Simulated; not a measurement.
# The substitutional impurity Co_Ga in GaN (F-43m) at charge −2, part 2 of 2

Aim: the structure, spin and electronic states of Co_Ga in GaN (F-43m) with charge −2. The model is a cell of 54 host atoms with 1 Ga taken out and 1 Co put in.

Plane-wave PAW DFT, r2SCAN; relaxation and single points of a defect supercell at fixed charge in a uniform background.

So far: The structure; Geometry, r2SCAN.

## Step 3: Single point on the relaxed structure

Level of this step: plane-wave PAW DFT, r2SCAN; single point of a charged defect supercell on the structure relaxed with r2SCAN; PAW set soft_1.

This run also reports how far each state near the gap is spread, and the spin density at the nuclei.

File qm2_M2.point/input.yaml:

```yaml
crystal:
  checkpoint: "../qm2_M2.relax.run"
  host: checkpoint
total_charge: -2
basis:
  ecutwfc: 500
  xc_grid: 2
hamiltonian:
  xc: r2scan
  pseudopotentials: { kind: paw, paw: { folder: soft_1 } }
kpoints:
  mp_grid: { grid: [2, 2, 2], shift: [0.5, 0.5, 0.5] }
magnetization:
  spin_polarized: true
  initial_magnetization: 2
  spin_locking: { lock_magnetization: hard }
scf:
  occupations: { method: fixed }
  max_iter: 80
output:
  forces: true
  eigenvalues: true
  charged_corrections:
    epsilon: 6.0
    static_epsilon: 10.56
    defect_position: [0.333333, 0.666667, 0.666667]
  eigenstates: { localisation: true }
  populations: true
  efg: {}
checkpoint:
  read: "../qm2_M2.relax.run"
  write: "../qm2_M2.point.run"
  compress: false
  write_wavefunctions: false
  write_every: 100000
```

The run is started by

```bash
$ dft run input.yaml --threads 4 --pin off --max-ram 15073MiB --backend cpu --events-out ev --progress --plain --runs-dir out
```

Numbers of over 12 decimals in the logs are rounded to 6 here.

The program printed:

```text
[...]
crystal.checkpoint: the structure is that of <dir>, a `relax` run, at its step 7: its result, under r2scan at a charge of -2 e; 54 atoms read, 1 with a starting moment; crystal.structure_sha256 for this input is
[...]
Crystal: 54 atoms, lattice volume = 614.353 Å³
Basis set: ecut = 500 eV, 15593 PW (Γ), exchange–correlation on 144×144×144 points (8 copies of the dense FFT grid, shifted against one another)
Bands: 301, of which v1, the nominal top of the filled ones, is band 246 counted from 1 (245 counted from 0)
Symmetry: 1 space group operations
[...]
k-points: 4 of 8 (time reversal used)
[...]
Stability of the state it starts from, as read at its close in the collinear treatment: not read, because the mixer in use, unlike msr1, does not test its closes by its own steps (another_mixer); its run was given moments
Starting moments: Σ|m| = 2 μB on 1 of 54 sites; this step starts from the density that it was given
[...]
SCF iter   1: F=—  HF=-114077.390983 eV  |F-HF|=—  |Δ(HF+E_count)|=         —  Δρ=2.32e-6 (↑1.60e-6 ↓2.32e-6)  dr2=3.26e-8  dr2_τ=2.18e-10  dr2_m=9.99e-10  M=2.000 μB ∫|m|=2.771 μB  β_m=1.20  ethr=4.02e-11  ⟨swp⟩=3.1  Hψ=5954  notcnv=0
[...]
SCF iter   2: F=-114077.390983 eV  HF=-114077.390983 eV  |F-HF|=8.68e-8  |Δ(HF+E_count)|=   5.61e-8  Δρ=2.18e-6 (↑1.47e-6 ↓2.18e-6)  dr2=2.82e-8  dr2_τ=1.75e-10  dr2_m=8.25e-10  M=2.000 μB ∫|m|=2.771 μB  ethr=6.62e-12  ⟨swp⟩=3.1  Hψ=6376  notcnv=0
SCF 1 converged in 2 iterations: F = -114077.390983 eV  dr2 = 2.82e-8
[...]
this state was not tested for a lower state beside it, because the mixer in use, unlike msr1, does not test its closes by its own steps (another_mixer; see scf.mixing.algorithm and scf.lower_state_search)
SCF converged after 2 iterations
Magnetization: 2.0000 μB (247.0000 up, 245.0000 down)
Absolute magnetization: 2.7581 μB (∫|ρ↑−ρ↓|, with the PAW one-centre terms)
[...]
Per-site moments (μB) at R_I (Å): [(-0.00122655, 0.802244), (-0.00484908, 0.805095), (-0.00121009, 0.802279), [... 51 left out ...]
Free energy (F): -114077.390983 eV
[...]
Internal energy: -114077.390983 eV  (E = F + TS)
E sigma→0 (E₀):  -114077.390983 eV
Fermi energy:    12.624456 (↑ 11.397068, ↓ 12.942962) eV
[...]
--- Forces (eV/Å), atoms counted from 1 ---
  atom   1  Ga    -0.00552014    -0.00084034    -0.00704761
  atom   2  N      0.00297892     0.00278943     0.00458041
  [... 15 atoms left out ...]
  atom  18  N      0.01084708    -0.01402204    -0.00999409
  [... 2 atoms left out ...]
  atom  21  Ga    -0.00303547     0.00066710    -0.00703551
  [... 1 atom left out ...]
  atom  23  Ga    -0.00494467     0.00311066    -0.00916572
  [... 6 atoms left out ...]
  atom  30  N      0.00227669    -0.00410690    -0.00148021
  [... 2 atoms left out ...]
  atom  33  Ga     0.00356164     0.00169920     0.00742520
  atom  34  N      0.00415717    -0.00211489    -0.00604057
  atom  35  Co    -0.00016873    -0.00040898    -0.00165062
  atom  36  N      0.00454392    -0.00327258    -0.00288368
  [... 14 atoms left out ...]
  atom  51  Ga    -0.00929404    -0.00555601     0.00834391
  [... 1 atom left out ...]
  atom  53  Ga     0.00452370     0.00127111     0.00910335
  [... 1 atom left out ...]
  max |Σ_I F_I| component: 7.00e-3 eV/Å
--- PAW observables at the nuclei: V_zz in 10²¹ V/m², potentials from the cell's mean, atoms counted from 1 ---
  [... 34 lines on atoms farther from the defect left out ...]
  atom  18  N  V_zz =    -2.996770   η = 0.0108   by run symmetry: allowed
            electrostatic potential = -518.377632 V   contact ρ = 1412.147304 e/Å³   contact ρ_s (e/Å³): all electrons +0.024138, valence +0.086089
  [... 4 lines on atoms farther from the defect left out ...]
  atom  21  Ga V_zz =    -3.917868   η = 0.2592   by run symmetry: allowed
[...]
atom  23  Ga V_zz =    -3.925928   η = 0.2622   by run symmetry: allowed
[...]
atom  30  N  V_zz =    -2.823577   η = 0.0166   by run symmetry: allowed
[...]
atom  33  Ga V_zz =    -3.892479   η = 0.2587   by run symmetry: allowed
[...]
atom  34  N  V_zz =    -2.824855   η = 0.0168   by run symmetry: allowed
[...]
atom  35  Co V_zz =    -2.651818   η = 0.0777   by run symmetry: allowed
[...]
atom  36  N  V_zz =    -2.802102   η = 0.0170   by run symmetry: allowed
[...]
atom  51  Ga V_zz =    -4.084763   η = 0.1997   by run symmetry: allowed
[...]
atom  53  Ga V_zz =    -4.084096   η = 0.1958   by run symmetry: allowed
[...]
--- Charged-cell corrections in eV (Makov–Payne, q = -2.000 e, ε = 6.000 of the electrons, 10.560 with the ions) ---
[...]
E_corr1          = +1.630788  (monopole, q²α_M/2εL)
  F Makov-Payne    = n/a  (the rows are of the electrons' constant alone; dft place-levels tells what screens the charge)
[...]
--- Band table (eV; the first three rows and the last of 8) ---
[...]
[... further k-points left out ...]
--- Löwdin populations: 54 sites ---
  site symbol       q [e]    m [muB]
     0     Ga     12.1948    -0.0063
     1      N      5.8238    -0.0055
  [... 15 atoms left out ...]
    17      N      5.9101     0.0567
  [... 2 atoms left out ...]
    20     Ga     12.2136    -0.0041
  [... 1 atom left out ...]
    22     Ga     12.2133    -0.0030
  [... 6 atoms left out ...]
    29      N      5.8992     0.0524
  [... 2 atoms left out ...]
    32     Ga     12.2133    -0.0030
    33      N      5.8992     0.0524
    34     Co     16.0202     2.0919
    35      N      5.8999     0.0488
  [... 14 atoms left out ...]
    50     Ga     12.2158    -0.0143
  [... 1 atom left out ...]
    52     Ga     12.2157    -0.0134
  [... 1 atom left out ...]
  spilling = 0.002028 (of n_electrons = 492.000000)
```

Wall time 1.9 min (4 threads of Arm Neoverse V1, shared host); peak memory 4.9 GiB.

From eigenstates.tsv, first k-point; energies on the run's zero. The participation number counts the atoms that a state is spread over, of 54; bands count from 0.

| spin | band | energy (eV) | occupation | participation | largest share on | share |
| --- | --- | --- | --- | --- | --- | --- |
| down | 239 | 8.950 | 1.00 | 26.2 | N30 | 0.09 |
| down | 240 | 9.295 | 1.00 | 36.0 | N54 | 0.04 |
| down | 241 | 9.341 | 1.00 | 32.8 | N30 | 0.06 |
| down | 242 | 11.787 | 1.00 | 1.4 | Co35 | 0.85 |
| down | 243 | 11.795 | 1.00 | 1.4 | Co35 | 0.86 |
| down | 244 | 12.264 | 1.00 | 52.6 | N2 | 0.02 |
| down | 245 | 13.086 | 0.00 | 2.3 | Co35 | 0.66 |
| down | 246 | 13.769 | 0.00 | 9.9 | Co35 | 0.30 |
| down | 247 | 13.848 | 0.00 | 11.0 | Co35 | 0.28 |
| down | 248 | 14.047 | 0.00 | 50.0 | N10 | 0.03 |
| down | 249 | 14.145 | 0.00 | 46.8 | Co35 | 0.05 |
| up | 241 | 9.229 | 1.00 | 33.1 | N38 | 0.04 |
| up | 242 | 10.651 | 1.00 | 1.8 | Co35 | 0.73 |
| up | 243 | 10.698 | 1.00 | 1.6 | Co35 | 0.79 |
| up | 244 | 10.870 | 1.00 | 2.1 | Co35 | 0.67 |
| up | 245 | 11.034 | 1.00 | 2.9 | Co35 | 0.56 |
| up | 246 | 11.397 | 1.00 | 2.6 | Co35 | 0.61 |
| up | 247 | 12.306 | 0.00 | 52.8 | N2 | 0.02 |
| up | 248 | 14.051 | 0.00 | 52.3 | Ga37 | 0.03 |
| up | 249 | 14.102 | 0.00 | 47.4 | Ga9 | 0.03 |
| up | 250 | 14.116 | 0.00 | 49.4 | Ga3 | 0.03 |
| up | 251 | 14.123 | 0.00 | 49.2 | Ga27 | 0.03 |

Under r2SCAN at the first k-point of a 2×2×2 shifted mesh, the highest filled state is spin down, spread over 53 of 54 atoms, and the lowest empty one, 0.04 eV above it, is spin up, spread over 53 of 54 atoms.

Löwdin populations of the atoms near the centre, and their excess over far atoms of the same element, which can also hold differences between inequivalent host sites (the log counts sites from 0):

| atom | distance from the centre (Å) | electrons | excess |
| --- | --- | --- | --- |
| Co35 | 0.06 | 16.020 | - |
| N34 | 2.01 | 5.899 | 0.070 |
| N36 | 2.02 | 5.900 | 0.071 |
| N30 | 2.03 | 5.899 | 0.070 |
| N18 | 2.04 | 5.910 | 0.081 |
| Ga51 | 3.15 | 12.216 | 0.020 |
| Ga21 | 3.15 | 12.214 | 0.018 |
| Ga53 | 3.15 | 12.216 | 0.020 |

The largest moments in the atoms' spheres: Co35 1.91, N18 0.04, N30 0.03, N34 0.03, N36 0.03, N10 -0.01 μB.

Contact couplings A = (2/3) μ0 ge μB gN μN ρs / (2S h), for each element's most abundant magnetic isotope:

| atom | isotope | distance from the centre (Å) | contact spin density (e/Å³) | A (MHz) |
| --- | --- | --- | --- | --- |
| Co35 | 59Co | 0.06 | -1.34 | -105.3 |
| Ga47 | 69Ga | 3.16 | -0.425 | -33.9 |
| Ga51 | 69Ga | 3.15 | -0.425 | -33.8 |
| Ga37 | 69Ga | 5.50 | -0.409 | -32.6 |
| Ga53 | 69Ga | 3.15 | -0.402 | -32.0 |
| Ga41 | 69Ga | 5.50 | -0.392 | -31.2 |
| Ga49 | 69Ga | 5.51 | -0.392 | -31.2 |
| Ga19 | 69Ga | 5.50 | -0.367 | -29.3 |
| Ga1 | 69Ga | 4.49 | -0.363 | -28.9 |
| Ga3 | 69Ga | 4.48 | -0.354 | -28.2 |

From the caveats of place-levels on the r2SCAN run of this state at a 2×2×2 shifted mesh, each cut to its opening words:

- charge −2 (2 μB): it parts from the run that its charge is read beside by 2 carriers, of which the mean alone is read, by its potential at epsilon 6, taken for that of held ions [...]
- charge −2 (2 μB): a band-filling correction moves a carrier to the host's band edge, which changes its energy by -1.736 eV
- charge −2 (2 μB): its alignment with the host at atomic sites is doubtful: the mean over the far sites moves by +0.1978 eV from their farther parts to their nearer, more than [...]
- charge −2 (2 μB): flagged: stability check not made

## Step 4: Results

```yaml
charge: −2
total_moment: 2.00 μB, locked in the input
energy_gained_in_the_first_finished_relaxation_of_this_state_as_set_up: 1.51 eV, from the randomly displaced start
largest_displacement_from_the_ideal_sites: 0.09 Å
neighbours_of_co35: N 1.98, N 2.04, N 2.04, N 2.04, Ga 3.11, Ga 3.11, Ga 3.12, Ga 3.16, Ga 3.16, Ga 3.16, Ga 3.16, Ga 3.16, Ga 3.16 Å
move_of_co35_off_its_site: 0.06 Å
highest_filled_state_at_the_first_k_point: spin down, spread over 53 of 54 atoms
lowest_empty_state_at_the_first_k_point: 0.04 eV above it, spin up, spread over 53 of 54 atoms
largest_moment_in_an_atom_s_sphere: 1.91 μB on Co35
```

What this shows: At charge −2 the cell relaxes by 1.51 eV from its start (a figure that depends in part on that start) in its first finished relaxation; after the last one (r2SCAN) atoms stand up to 0.09 Å from the ideal sites; at the first k-point the highest filled state is spread over 53 of 54 atoms and the lowest empty one lies 0.04 eV above it. place-levels (r2SCAN) holds charge −2 at 2 μB (lowest) and 0 μB (1.61 eV over the lowest), and puts (−1/−2) at 2.17 eV (with band filling) above the valence top, with a gap of 2.17 eV. The energy fell by 1.506 eV from the randomly displaced start; against the sites as typed, N18 ends farthest off, by 0.09 Å, once the mean shift is taken out. Against a neutral run at the same places, place-levels reads the difference in charge as narrow (1.27 Å where it is widest against the cell, wide from 1.35 Å); the carrier so read can be that of either run. Under r2SCAN at a 2×2×2 shifted mesh, the place-levels run that reads this state adds a band-filling term of -1.74 eV, which it does where it finds carriers beyond a band edge of the host. Limits: r2SCAN makes the gap too small and tends to spread out bound carriers.

[Logs are printed without paths, hosts, clocks, repeated set-up lines and the standing remarks that a program may print on its own settings, such as how far it seeks lower states.]

[Hosts, paths, dates, database ids (printed as entryN), source tags and the programs' standing remarks are cut or masked in the printed files.]

[A defect's name tells the site on which it was built; relaxed atoms can leave that site.]

[For some hosts the program warned that the k-mesh of the response run may be too coarse for force constants and the static dielectric constant; such warnings are not shown here.]
